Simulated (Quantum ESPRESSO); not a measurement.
# Monolayer H-MoTe2, strain +1 %: surface electronic structure, part 4 of 5

Aim: the bands that angle-resolved photoemission would see on monolayer H-MoTe2, strain +1 %, and the vacuum level. Spin–orbit coupling is left out of the bands unless a step names it.

Quantum ESPRESSO 7.5; DFT, PBEsol, plane waves, ultrasoft GBRV pseudopotentials, scalar-relativistic.

So far, gap on the k-mesh (eV): step 3 (relaxation) 1.04; step 4 (self-consistent run) 1.05.

**6. Bands by layer**

The bands are solved at chosen points on the fixed potential, and their plane-wave coefficients give each state's share by layer.

File bands.in:

```
&control
  calculation = 'bands'
  prefix = 'pes'
  outdir = './tmp'
  pseudo_dir = './pp'
  verbosity = 'high'
/
&system
  ibrav = 0
  nat = 3
  ntyp = 2
  ecutwfc = 40.0
  ecutrho = 200.0
  occupations = 'smearing'
  nbnd = 21
  smearing = 'fd'
  degauss = 0.00147
/
&electrons
  conv_thr = 1.8e-08
  mixing_beta = 0.3
  electron_maxstep = 120
  mixing_mode = 'local-TF'
  diago_full_acc = .true.
/
ATOMIC_SPECIES
Te 127.6000 te_pbesol_v1.uspp.F.UPF
Mo 95.9500 mo_pbesol_v1.uspp.F.UPF
CELL_PARAMETERS angstrom
 3.553382090 0.000000000 0.000000000
 -1.776691050 3.077317730 0.000000000
 0.000000000 0.000000000 18.605188820
ATOMIC_POSITIONS crystal
Te 0.666666670 0.333333330 0.595800340
Mo 0.333333330 0.666666670 0.500000000
Te 0.666666670 0.333333330 0.404199660
K_POINTS crystal
48
 0.33333333 0.33333333 0.00000000 1
 0.31666667 0.31666667 0.00000000 1
 0.30000000 0.30000000 0.00000000 1
 0.28333333 0.28333333 0.00000000 1
 0.26666667 0.26666667 0.00000000 1
 0.25000000 0.25000000 0.00000000 1
 ! [... 40 more points ...]
 0.36666667 0.26666667 0.00000000 1
 0.35000000 0.30000000 0.00000000 1
```

On the command line:

```sh
OMP_NUM_THREADS=1 mpirun -n 4 pw.x -nk 4 -in bands.in > bands.out
```

Log:

```text
[banner, memory and clock lines left out]
Program PWSCF v.7.5 starts

          URL

     Atomic positions and unit cell read from directory:
     ./tmp/pes.save/

     Message from routine setup:
     using ibrav=0 with symmetry is DISCOURAGED, use correct ibrav instead

     G-vector sticks info

     bravais-lattice index     =            0
     lattice parameter (alat)  =       6.7149  a.u.
     unit-cell volume          =    1372.9191 (a.u.)^3
     number of atoms/cell      =            3
     number of atomic types    =            2
     number of electrons       =        26.00
     number of Kohn-Sham states=           21
     kinetic-energy cutoff     =      40.0000  Ry
     charge density cutoff     =     200.0000  Ry
     Exchange-correlation= SLA  PW   PSX  PSC
                           (   1   4  10   8   0   0   0)

     celldm(1)=   6.714919  celldm(2)=   0.000000  celldm(3)=   0.000000
     celldm(4)=   0.000000  celldm(5)=   0.000000  celldm(6)=   0.000000

     crystal axes: (cart. coord. in units of alat)
               a(1) = (   1.000000   0.000000   0.000000 )
               a(2) = (  -0.500000   0.866025   0.000000 )
               a(3) = (   0.000000   0.000000   5.235910 )

     reciprocal axes: (cart. coord. in units 2 pi/alat)
               b(1) = (  1.000000  0.577351 -0.000000 )
               b(2) = (  0.000000  1.154701  0.000000 )
               b(3) = (  0.000000 -0.000000  0.190989 )

     PseudoPot. # 1 for Te read from file:
     ./pp/te_pbesol_v1.uspp.F.UPF
     Pseudo is Ultrasoft + core correction, Zval =  6.0
     Generated by new atomic code, or converted to UPF format
     Using radial grid of  891 points,  5 beta functions with:
                l(1) =   0
                l(2) =   0
                l(3) =   1
                l(4) =   1
                l(5) =   2
     Q(r) pseudized with  6 coefficients,  rinner =    1.800   1.800   1.800
                                                       1.800   1.800

     PseudoPot. # 2 for Mo read from file:
     ./pp/mo_pbesol_v1.uspp.F.UPF
     Pseudo is Ultrasoft + core correction, Zval = 14.0
     Generated by new atomic code, or converted to UPF format
     Using radial grid of  889 points,  6 beta functions with:
                l(1) =   0
                l(2) =   0
                l(3) =   1
                l(4) =   1
                l(5) =   2
                l(6) =   2
     Q(r) pseudized with  6 coefficients,  rinner =    1.000   1.000   1.000
                                                       1.000   1.000

     atomic species   valence    mass     pseudopotential
     Te                6.00   127.60000     Te( 1.00)
     Mo               14.00    95.95000     Mo( 1.00)

     12 Sym. Ops. (no inversion) found

                                    s                        frac. trans.

      isym =  1     identity

 cryst.   s( 1) = (     1          0          0      )
                  (     0          1          0      )
                  (     0          0          1      )

 cart.    s( 1) = (  1.0000000 -0.0000000  0.0000000 )
                  (  0.0000000  1.0000000  0.0000000 )
                  (  0.0000000  0.0000000  1.0000000 )

      isym =  2     180 deg rotation - cart. axis [0,1,0]

 cryst.   s( 2) = (    -1          0          0      )
                  (     1          1          0      )
                  (     0          0         -1      )

 cart.    s( 2) = ( -1.0000000 -0.0000000  0.0000000 )
                  (  0.0000000  1.0000000  0.0000000 )
                  (  0.0000000  0.0000000 -1.0000000 )

      isym =  3     120 deg rotation - cryst. axis [0,0,1]

 cryst.   s( 3) = (     0          1          0      )
                  (    -1         -1          0      )
                  (     0          0          1      )

 cart.    s( 3) = ( -0.5000000 -0.8660258  0.0000000 )
                  (  0.8660250 -0.5000000  0.0000000 )
                  (  0.0000000  0.0000000  1.0000000 )

      isym =  4     120 deg rotation - cryst. axis [0,0,-1]

 cryst.   s( 4) = (    -1         -1          0      )
                  (     1          0          0      )
                  (     0          0          1      )

 cart.    s( 4) = ( -0.5000000  0.8660258  0.0000000 )
                  ( -0.8660250 -0.5000000  0.0000000 )
                  (  0.0000000  0.0000000  1.0000000 )

      isym =  5     180 deg rotation - cryst. axis [1,-1,0]

 cryst.   s( 5) = (     0         -1          0      )
[...]
cart.    s( 5) = (  0.5000000 -0.8660258  0.0000000 )
[...]
isym =  6     180 deg rotation - cryst. axis [2,1,0]

 cryst.   s( 6) = (     1          1          0      )
[...]
cart.    s( 6) = (  0.5000000  0.8660258  0.0000000 )
[...]
isym =  7     inv. 180 deg rotation - cart. axis [0,0,1]

 cryst.   s( 7) = (     1          0          0      )
[...]
cart.    s( 7) = (  1.0000000 -0.0000000  0.0000000 )
[...]
isym =  8     inv. 180 deg rotation - cart. axis [1,0,0]

 cryst.   s( 8) = (    -1          0          0      )
[...]
cart.    s( 8) = ( -1.0000000 -0.0000000  0.0000000 )
[...]
isym =  9     inv.  60 deg rotation - cryst. axis [0,0,1]

 cryst.   s( 9) = (    -1         -1          0      )
[...]
cart.    s( 9) = ( -0.5000000  0.8660258  0.0000000 )
[...]
isym = 10     inv.  60 deg rotation - cryst. axis [0,0,-1]

 cryst.   s(10) = (     0          1          0      )
[...]
cart.    s(10) = ( -0.5000000 -0.8660258  0.0000000 )
[...]
isym = 11     inv. 180 deg rotation - cryst. axis [0,1,0]

 cryst.   s(11) = (     1          1          0      )
                  (     0         -1          0      )
                  (     0          0          1      )

 cart.    s(11) = (  0.5000000  0.8660258  0.0000000 )
                  (  0.8660250 -0.5000000  0.0000000 )
                  (  0.0000000  0.0000000  1.0000000 )

      isym = 12     inv. 180 deg rotation - cryst. axis [1,1,0]

 cryst.   s(12) = (     0         -1          0      )
                  (    -1          0          0      )
                  (     0          0          1      )

 cart.    s(12) = (  0.5000000 -0.8660258  0.0000000 )
                  ( -0.8660250 -0.5000000  0.0000000 )
                  (  0.0000000  0.0000000  1.0000000 )

   Cartesian axes

     site n.     atom                  positions (alat units)
         1        Te     tau(   1) = (   0.5000000   0.2886750   3.1195570  )
[...]
k(   10) = (   0.1833333   0.3175428   0.0000000), wk =   0.0416667
        k(   11) = (   0.1666667   0.2886753   0.0000000), wk =   0.0416667
        k(   12) = (   0.1500000   0.2598077   0.0000000), wk =   0.0416667
        k(   13) = (   0.1333333   0.2309402   0.0000000), wk =   0.0416667
        k(   14) = (   0.1166667   0.2020727   0.0000000), wk =   0.0416667
        k(   15) = (   0.1000000   0.1732052   0.0000000), wk =   0.0416667
        k(   16) = (   0.0833333   0.1443376   0.0000000), wk =   0.0416667
[...]
cryst. coord.
[...]
k(   41) = (   0.4666667   0.0666667   0.0000000), wk =   0.0416667
        k(   42) = (   0.4500000   0.1000000   0.0000000), wk =   0.0416667
        k(   43) = (   0.4333333   0.1333333   0.0000000), wk =   0.0416667
        k(   44) = (   0.4166667   0.1666667   0.0000000), wk =   0.0416667
        k(   45) = (   0.4000000   0.2000000   0.0000000), wk =   0.0416667
        k(   46) = (   0.3833333   0.2333333   0.0000000), wk =   0.0416667
        k(   47) = (   0.3666667   0.2666667   0.0000000), wk =   0.0416667
        k(   48) = (   0.3500000   0.3000000   0.0000000), wk =   0.0416667

     Dense  grid:    65487 G-vectors     FFT dimensions: (  32,  32, 160)

     Smooth grid:    47163 G-vectors     FFT dimensions: (  27,  27, 144)

     Dynamical RAM for                 wfc:       1.88 MB

     Dynamical RAM for     wfc (w. buffer):       1.88 MB

     Dynamical RAM for           str. fact:       2.00 MB

     Dynamical RAM for           local pot:       0.00 MB

     Dynamical RAM for          nlocal pot:       3.94 MB

     Dynamical RAM for                qrad:       2.27 MB

     Dynamical RAM for          rho,v,vnew:       6.75 MB

     Dynamical RAM for           G-vectors:       4.11 MB

     Dynamical RAM for          h,s,v(r/c):       0.08 MB

     Dynamical RAM for          <psi|beta>:       0.01 MB

     Dynamical RAM for                 psi:       3.76 MB

     Dynamical RAM for                hpsi:       3.76 MB

     Dynamical RAM for                spsi:       3.76 MB

     Dynamical RAM for      wfcinit/wfcrot:       3.77 MB

     Dynamical RAM for           addusdens:      47.71 MB

     The potential is recalculated from file :
     ./tmp/pes.save/charge-density

     negative rho (up, down):  2.340E-03 0.000E+00
     Starting wfcs are   21 randomized atomic wfcs

     Band Structure Calculation
     Davidson diagonalization with overlap

     Computing kpt #:     1  of    12 on this pool

     Computing kpt #:     2  of    12 on this pool

     Computing kpt #:     3  of    12 on this pool

     Computing kpt #:     4  of    12 on this pool

     Computing kpt #:     5  of    12 on this pool

     Computing kpt #:     6  of    12 on this pool

     Computing kpt #:     7  of    12 on this pool

     Computing kpt #:     8  of    12 on this pool

     Computing kpt #:     9  of    12 on this pool

     Computing kpt #:    10  of    12 on this pool

     Computing kpt #:    11  of    12 on this pool

     Computing kpt #:    12  of    12 on this pool

     ethr =  6.92E-11,  avg # of iterations = 52.9

     End of band structure calculation

          k = 0.3333 0.5774 0.0000 (  5847 PWs)   bands (ev):

   -60.1580 -34.3241 -34.3093 -34.3076  -9.9620  -9.6933  -4.0861  -3.9340
    -3.3836  -2.5021  -2.4733  -1.2173   0.4632   1.5097   2.3635   3.0015
     4.5628   5.4901   5.6173   7.8466   8.8652

          k = 0.3167 0.5485 0.0000 (  5871 PWs)   bands (ev):

   -60.1580 -34.3257 -34.3094 -34.3055  -9.9743  -9.7018  -4.0752  -4.0001
    -3.2878  -2.5005  -2.4697  -1.2047   0.4411   1.5367   2.3777   2.9590
     4.5425   5.4063   5.7745   7.8098   8.7441

          k = 0.3000 0.5196 0.0000 (  5865 PWs)   bands (ev):

   -60.1582 -34.3284 -34.3097 -34.3007 -10.0140  -9.7289  -4.1073  -4.0368
    -3.0875  -2.4993  -2.4619  -1.1642   0.3798   1.6113   2.4135   2.8342
     4.4847   5.3960   6.0061   7.7224   8.4417

          k = 0.2833 0.4907 0.0000 (  5869 PWs)   bands (ev):

   -60.1584 -34.3305 -34.3104 -34.2950 -10.0837  -9.7757  -4.1822  -3.9641
    -2.8633  -2.4946  -2.4520  -1.0955   0.2963   1.7135   2.4607   2.6496
     4.3980   5.4850   6.2697   7.6160   8.0827

          k = 0.2667 0.4619 0.0000 (  5877 PWs)   bands (ev):

   -60.1587 -34.3312 -34.3113 -34.2890 -10.1835  -9.8419  -4.2054  -3.8534
    -2.6956  -2.4388  -2.4332  -1.0025   0.2093   1.8196   2.4394   2.5083
     4.2955   5.6492   6.5585   7.4988   7.7286

          k = 0.2500 0.4330 0.0000 (  5865 PWs)   bands (ev):

   -60.1591 -34.3304 -34.3125 -34.2830 -10.3108  -9.9259  -4.1750  -3.7040
    -2.6792  -2.4188  -2.2336  -0.8915   0.1321   1.9048   2.2417   2.5455
     4.1928   5.8670   6.8360   7.3596   7.4302

          k = 0.2333 0.4041 0.0000 (  5857 PWs)   bands (ev):

   -60.1596 -34.3278 -34.3139 -34.2771 -10.4607 -10.0246  -4.0965  -3.5179
    -2.7346  -2.3876  -1.9824  -0.7702   0.0701   1.9148   2.1259   2.5626
     4.1044   6.1159   6.8855   7.1842   7.3829

          k = 0.2167 0.3753 0.0000 (  5849 PWs)   bands (ev):

   -60.1602 -34.3235 -34.3157 -34.2714 -10.6272 -10.1343  -3.9815  -3.2998
    -2.8158  -2.3409  -1.7276  -0.6463   0.0202   1.8267   2.1348   2.5542
     4.0405   6.3180   6.7394   6.9722   7.4131

          k = 0.2000 0.3464 0.0000 (  5849 PWs)   bands (ev):

[...]
4.0028   6.2234   6.7365   6.8747   7.2274

          k = 0.1833 0.3175 0.0000 (  5867 PWs)   bands (ev):

[...]
3.9844   5.9878   6.4929   6.9352   7.2471

          k = 0.1667 0.2887 0.0000 (  5867 PWs)   bands (ev):

[...]
3.9740   5.7473   6.2529   6.7257   7.5668

          k = 0.1500 0.2598 0.0000 (  5879 PWs)   bands (ev):

[...]
3.9598   5.5217   6.0237   6.5177   7.8773

          k = 0.1333 0.2309 0.0000 (  5859 PWs)   bands (ev):

[...]
3.9331   5.3159   5.8105   6.3263   7.9206

          k = 0.1167 0.2021 0.0000 (  5865 PWs)   bands (ev):

[...]
3.8901   5.1316   5.6167   6.1538   7.7656

          k = 0.1000 0.1732 0.0000 (  5863 PWs)   bands (ev):

[...]
3.8319   4.9697   5.4452   6.0004   7.6193

          k = 0.0833 0.1443 0.0000 (  5859 PWs)   bands (ev):

[...]
3.7632   4.8304   5.2979   5.8654   7.4890

[...]
k = 0.4667 0.3464 0.0000 (  5872 PWs)   bands (ev):

[...]
3.8805   4.4408   6.8568   7.2424   7.2892

          k = 0.4500 0.3753 0.0000 (  5880 PWs)   bands (ev):

[...]
3.9304   4.5414   7.1985   7.4938   7.5289

          k = 0.4333 0.4041 0.0000 (  5872 PWs)   bands (ev):

[...]
4.0365   4.6560   7.3117   7.7599   7.9646

          k = 0.4167 0.4330 0.0000 (  5870 PWs)   bands (ev):

[...]
4.1578   4.7782   7.4003   7.5123   7.9968

          k = 0.4000 0.4619 0.0000 (  5870 PWs)   bands (ev):

   -60.1584 -34.3387 -34.3105 -34.2860 -10.0833  -9.7827  -4.4936  -4.0366
    -2.8428  -2.3323  -2.0362  -1.1207   0.2953   1.7548   2.6023   2.7031
     4.2808   4.9076   7.0312   7.4982   8.2072

          k = 0.3833 0.4907 0.0000 (  5888 PWs)   bands (ev):

   -60.1583 -34.3344 -34.3100 -34.2930 -10.0389  -9.7494  -4.3365  -4.0464
    -2.9083  -2.4003  -2.3140  -1.1501   0.3439   1.6754   2.5444   2.7415
     4.3933   5.0460   6.5718   7.6066   8.4085

          k = 0.3667 0.5196 0.0000 (  5881 PWs)   bands (ev):

   -60.1581 -34.3299 -34.3096 -34.2998 -10.0001  -9.7208  -4.1685  -4.0623
    -3.0770  -2.4547  -2.4449  -1.1815   0.3977   1.5965   2.4387   2.8690
     4.4837   5.1960   6.1581   7.7172   8.6048

          k = 0.3500 0.5485 0.0000 (  5877 PWs)   bands (ev):

   -60.1580 -34.3259 -34.3094 -34.3053  -9.9725  -9.7008  -4.0785  -4.0110
    -3.2823  -2.4957  -2.4674  -1.2069   0.4437   1.5345   2.3809   2.9642
     4.5425   5.3583   5.8157   7.8089   8.7788

     XML data file, pseudopotentials, collected wavefunctions

                                        0.00s GPU  (     588 calls)
```

Elapsed: 28 s, on 4 MPI ranks of Intel Xeon Platinum 8259CL at 2.50GHz (Skylake/Cascade Lake), shared host.

A(k,E), total over k along the path and E. Zero: valence-band maximum.

Ten even steps from '0' (0.01 eV⁻¹) to '9' (4.69 eV⁻¹), each cell a mean:
```
333100000123333100001144332333
000233333324752233322345642000
000000000379798410013311131000
331110014640003645431000003433
335556676200000154342223333333
123444320000000002334544333321
210000000000000000000000000012
100000000000000000000000000001
233321001222322210000123333332
000024665556665555555544200000
002331233443334566654211331000
331003214479998413321223234333
000131234520002541012333322100
667643443000000035200000013566
133346410000000001553333333331
310231100000000000123100000013
665432222100000123332233333356
111100000233333200002310012321
000000000000000000000033321000
000000000000000000000000000000
000000000000000000000000000000
000000000000000000000000000000
```
Columns: k along the path (Å⁻¹) from 0 to 2.79; rows upwards: E (eV) from -7.24 to 4.20.

A(k,E), top over k along the path and E. Zero: valence-band maximum.

Ten even steps from '0' (0.00 eV⁻¹) to '9' (1.59 eV⁻¹), each cell a mean:
```
111100000012221000001133222211
000122233224752233322234421000
000000000379798410002210020000
110000003540003544320000002211
223323455200000143321100001122
000122220000000001222210000000
000000000000000000000000000000
000000000000000000000000000000
001100001111111100000122211100
000013444332223343223322100000
001331121221111233443211221000
221002112134443101111122233222
000121122310001320001122212100
666532331000000013100000012566
133235310000000001442222222221
310121100000000000023100000013
554322111000000012121233333345
011100000122222100001200012310
000000000000000000000023321000
000000000000000000000000000000
000000000000000000000000000000
000000000000000000000000000000
```
Columns: k along the path (Å⁻¹) from 0 to 2.79; rows upwards: E (eV) from -7.24 to 4.20.

[end of part 4 of 5]

[Logs are printed without paths, hosts, clocks, repeated set-up lines and the standing remarks that a program may print on its own settings, such as how far it seeks lower states.]

[Hosts, paths, dates, database ids (printed as entryN), source tags and the programs' standing remarks are cut or masked in the printed files.]

[Maps of the electrostatic potential energy from the unnamed code leave out the sawtooth potential of an applied field or a dipole correction, so their vacuum need not be flat; work functions include it.]
